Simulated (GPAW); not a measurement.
# Energy-loss spectra of Mo at finite momentum

What would EELS show for Mo at finite q?

Calculated with GPAW 26.7.0; DFT, PBE, plane-wave PAW (GPAW data sets), scalar-relativistic, RPA, finite momentum transfer.

## (1) The structure

Symmetry: Im-3m, No. 229, cubic system. Conventional cell: a = 3.147 Å, b = 3.147 Å, c = 3.147 Å, α = 90.00°, β = 90.00°, γ = 90.00°. Nearest to Mo lie 8 Mo at 2.73 Å.

## (2) Ground state

First the ground state: is it a metal or has it a gap?

This step: DFT, PBE, plane-wave PAW (GPAW data sets), scalar-relativistic, ground state (GPAW 26.7.0).

File gs.py:

```python
from ase import Atoms
from ase.dft.bandgap import bandgap
from gpaw import GPAW, PW, FermiDirac

atoms = Atoms(['Mo'],
              cell=[[-1.573415000000, 1.573415000000, 1.573415000000],
                    [1.573415000000, -1.573415000000, 1.573415000000],
                    [1.573415000000, 1.573415000000, -1.573415000000]],
              scaled_positions=[[0.000000000000, 0.000000000000, 0.000000000000]],
              pbc=[True, True, True])
atoms.calc = GPAW(mode=PW(450), xc='PBE', kpts={'size': (10, 10, 10), 'gamma': True},
                  occupations=FermiDirac(0.05), maxiter=150, txt='gs.txt')
print('energy (eV)', atoms.get_potential_energy())
print('Fermi level (eV)', atoms.calc.get_fermi_level())
print('valence electrons', atoms.calc.get_number_of_electrons())
print('gap (eV)', bandgap(atoms.calc, output=None)[0])
print('direct gap (eV)', bandgap(atoms.calc, direct=True, output=None)[0])
atoms.calc.write('gs.gpw')
```

Launch:

```sh
OMP_NUM_THREADS=1 python gs.py
```

Numbers of over 12 decimals in the logs are rounded to 6 here.

The program printed:

```text
__  _  _
 | _ |_)|_||  |
 |__||  | ||/\| - 26.7.0

Versions:
  Python: 3.12.14
  ASE:    3.29.0
  Numpy:  2.5.5
  Scipy:  1.18.1
  Libxc:  7.0.0

Input parameters:
  mode=PW(ecut=450.000000),
  kpts=MonkhorstPack(size=(10, 10, 10), gamma=True),
  maxiter=150,
  occupations=Occupations(name='fermi-dirac', width=0.05, fixmagmom=False),
  xc=XC(name='PBE')

Diagonalizing LCAO Hamiltonian
Converting LCAO to pw mode

[...]
| band index |      eig [eV] | occ [0-2] |
|          0 |       -47.722 |     2.000 |
|          1 |       -21.029 |     2.000 |
|          2 |       -21.029 |     2.000 |
[...]
|         11 |        39.794 |     0.000 |
|         12 |        43.631 |     0.000 |

No gap
No difference between direct/indirect transitions

--- standard output ---
energy (eV) -11.236816
Fermi level (eV) 13.694065
valence electrons 14.0
gap (eV) 0.0
direct gap (eV) 0.0
[key lines of the parts left out:]
Converged in 8 steps
Free energy:     -11.241007
dipole moment: (-5.884566, -5.884566, -5.884566)  # |e|*Ang
```

Elapsed: 5.5 s, on 1 thread of Arm Neoverse V1, shared host; peak memory 0.12 GiB.

Numbers from this step:

```
energy       : -11.24 eV
Fermi energy : 13.69 eV
electrons    : 14
```

There are states at the Fermi level within the smearing, so the occupations stay smeared.

## (3) Bands for the response

At the fixed density, many empty bands are solved on the mesh of the response, since the spectrum sums over them.

This step: DFT, PBE, plane-wave PAW (GPAW data sets), scalar-relativistic, bands at fixed density (GPAW 26.7.0).

File nscf.py:

```python
from ase.dft.bandgap import bandgap
from gpaw import GPAW, FermiDirac

calc = GPAW('gs.gpw').fixed_density(kpts={'size': (24, 24, 24), 'gamma': True}, nbands=24, convergence={'bands': 18},
                                    occupations=FermiDirac(0.05), txt='nscf.txt')
print('gap (eV)', bandgap(calc, output=None)[0])
print('direct gap (eV)', bandgap(calc, direct=True, output=None)[0])
print('top band over the Fermi level (eV)', min(calc.get_eigenvalues(kpt=k)[17] for k in range(len(calc.get_ibz_k_points()))) - calc.get_fermi_level())
calc.write('full.gpw', mode='all')
```

Launch:

```sh
OMP_NUM_THREADS=1 python nscf.py
```

The program printed:

```text
Diagonalizing LCAO Hamiltonian
Converting LCAO to pw mode
convergence criteria:
- Maximum integral of absolute [eigenst]ate change: 4e-08 eV^2 / valence electron
maximum number of iterations: 150

SCF iterations
|iter     |      energy | eigst |  dens |
|iter:   1||             | +2.88 |       |
|iter:   2||             | +0.41 |       |
|iter:   3||             | -1.69 |       |
|iter:   4||             | -3.97 |       |
|iter:   5||             | -6.03 |       |
|iter:   6||             | -7.57c|       |
SCF steps: 6
  __  _  _
 | _ |_)|_||  |
 |__||  | ||/\| - 26.7.0

Versions:
  Python: 3.12.14
  ASE:    3.29.0
  Numpy:  2.5.5
  Scipy:  1.18.1
  Libxc:  7.0.0

Input parameters:
  mode=PW(ecut=450.000000),
  convergence={'bands': 18},
  gpts=array([14, 14, 14]),
  kpts=MonkhorstPack(size=(24, 24, 24), gamma=True),
  maxiter=150,
  nbands=24,
  occupations=Occupations(name='fermi-dirac', width=0.05, fixmagmom=False),
  parallel={},
  xc=XC(name='PBE')

--- standard output ---
gap (eV) 0.0
direct gap (eV) 0.0
top band over the Fermi level (eV) 28.831042
```

It took 44 s on 1 thread; peak memory 0.21 GiB.

## (4) Loss at finite momentum

The inverse dielectric function at finite momentum is what electrons and inelastic X-rays measure.

This step: DFT, PBE, plane-wave PAW (GPAW data sets), scalar-relativistic, RPA, finite momentum transfer (GPAW 26.7.0).

File eels.py:

```python
import numpy as np
from gpaw.response.df import DielectricFunction

df = DielectricFunction('full.gpw', frequencies={'type': 'nonlinear', 'domega0': 0.03, 'omega2': 8},
                        ecut=30,
                        eta=0.15,
                        nbands=18,
                        txt='df.txt')
for i, q_c in enumerate([[0.0833333333, 0.0000000000, 0.0000000000], [0.1666666667, 0.0000000000, 0.0000000000], [0.3333333333, 0.0000000000, 0.0000000000], [0.5000000000, 0.0000000000, 0.0000000000], [0.7500000000, 0.0000000000, 0.0000000000], [1.0000000000, 0.0000000000, 0.0000000000]]):
    df.get_eels_spectrum(xc='RPA', q_c=np.array(q_c), filename=f'eels_{i}.csv')
```

Launch:

```sh
OMP_NUM_THREADS=1 python eels.py
```

The program printed:

```text
Using integrator: PointIntegrator
NonLinearFrequencyDescriptor(from 0.000 to 99.342 eV, 540 points)
Nonperiodic BCs:  [False False False]
Using integrator: PointIntegrator
NonLinearFrequencyDescriptor(from 0.000 to 99.342 eV, 540 points)
Nonperiodic BCs:  [False False False]
Using integrator: PointIntegrator

Calculating chi0 body with:
    Ground state adapter containing:
    Number of spins: 1
    Number of kpoints: 13824
    Number of irreducible kpoints: 413
    Number of completely occupied states: 6
    Number of partially occupied states: 9

    Linear response parametrization:
    q_c: [0.0833333333, 0.0, 0.0]
    Number of frequency points: 540
    Planewave cutoff: 30.0
    Number of bands: 18
    Number of planewaves: 6
    Broadening (eta): 0.15

Integrating chi0 body.

Symmetries of q_c:
    Direct symmetries (Uq -> q): 4
    Indirect symmetries (TUq -> q): 0
In total 4 allowed symmetries.

3756 groups of equivalent kpoints. 72.829861% reduction.

Integral kind: spectral function
```

The job ended after 2.4 min (1 thread; peak memory 0.2 GiB).

This step gave:

```
centre of weight of the strongest loss peak in the window : 24.77 eV
```

The loss function −Im 1/ε(q,E) has structure finer than the step of the table below, so its rows give means over 1 eV, whole bins alone (the curve runs from 0 to 28.7 eV). Peaks (eV: height): q = 0.24 Å⁻¹ 10.8: 0.905, 24.7: 3.23; q = 0.47 Å⁻¹ 11.0: 0.757, 23.9: 2.63; q = 0.94 Å⁻¹ 11.5: 0.560, 24.0: 1.65; q = 1.41 Å⁻¹ 11.4: 0.369, 23.4: 0.877; q = 2.12 Å⁻¹ 5.7: 0.162, 22.6: 0.445, 27.8: 0.420.

The momentum lies along (0.00, 0.71, 0.71); shown as far as the bands summed reach, 29 eV. The loss function −Im 1/ε(q,E) by energy loss; means over each step:

| energy loss (eV) | q = 0.24 Å⁻¹ | q = 0.47 Å⁻¹ | q = 0.94 Å⁻¹ | q = 1.41 Å⁻¹ | q = 2.12 Å⁻¹ |
| --- | --- | --- | --- | --- | --- |
| 1 | 0.0103 | 0.00962 | 0.00999 | 0.0123 | 0.0134 |
| 2 | 0.0240 | 0.0187 | 0.0234 | 0.0406 | 0.0334 |
| 3 | 0.0344 | 0.0275 | 0.0400 | 0.0552 | 0.0720 |
| 4 | 0.0377 | 0.0381 | 0.0554 | 0.0704 | 0.0991 |
| 5 | 0.0383 | 0.0487 | 0.0692 | 0.102 | 0.126 |
| 6 | 0.0455 | 0.0519 | 0.0816 | 0.117 | 0.143 |
| 7 | 0.0626 | 0.0631 | 0.0953 | 0.116 | 0.106 |
| 8 | 0.0874 | 0.0961 | 0.132 | 0.147 | 0.105 |
| 9 | 0.132 | 0.158 | 0.204 | 0.216 | 0.115 |
| 10 | 0.385 | 0.372 | 0.342 | 0.284 | 0.137 |
| 11 | 0.735 | 0.712 | 0.520 | 0.344 | 0.163 |
| 12 | 0.361 | 0.467 | 0.504 | 0.327 | 0.183 |
| 13 | 0.363 | 0.332 | 0.329 | 0.253 | 0.179 |
| 14 | 0.415 | 0.343 | 0.272 | 0.232 | 0.181 |
| 15 | 0.472 | 0.365 | 0.249 | 0.248 | 0.212 |
| 16 | 0.394 | 0.368 | 0.275 | 0.272 | 0.240 |
| 17 | 0.368 | 0.388 | 0.325 | 0.288 | 0.289 |
| 18 | 0.338 | 0.370 | 0.413 | 0.324 | 0.325 |
| 19 | 0.404 | 0.480 | 0.529 | 0.439 | 0.352 |
| 20 | 0.689 | 0.706 | 0.609 | 0.586 | 0.370 |
| 21 | 0.978 | 0.857 | 0.690 | 0.654 | 0.398 |
| 22 | 1.13 | 1.06 | 0.960 | 0.769 | 0.433 |
| 23 | 1.82 | 1.78 | 1.34 | 0.814 | 0.430 |
| 24 | 2.63 | 2.55 | 1.62 | 0.815 | 0.436 |
| 25 | 2.99 | 2.28 | 1.49 | 0.738 | 0.396 |
| 26 | 2.22 | 2.06 | 1.32 | 0.725 | 0.370 |
| 27 | 1.61 | 1.71 | 1.25 | 0.735 | 0.401 |
| 28 | 1.03 | 1.17 | 1.19 | 0.783 | 0.415 |

## (5) Outcome

| Property | Result |
| --- | --- |
| centre of weight of the strongest loss peak in the window (loss at finite momentum, q = 0.23 per Å) | 24.8 eV |

What this shows: At q = 0.24 Å⁻¹ the loss function has distinct maxima near 10.8 eV, 14.9 eV and 24.7 eV. Heights and fine structure depend on the k-mesh and the broadening typed. The window ends at 29 eV, and stronger loss can lie above it. 

[Machine, clock and banner lines and Python warnings are left out of the logs.]

[Logs are printed without paths, hosts, clocks, repeated set-up lines and the standing remarks that a program may print on its own settings, such as how far it seeks lower states.]

[Hosts, paths, dates, database ids (printed as entryN), source tags and the programs' standing remarks are cut or masked in the printed files.]
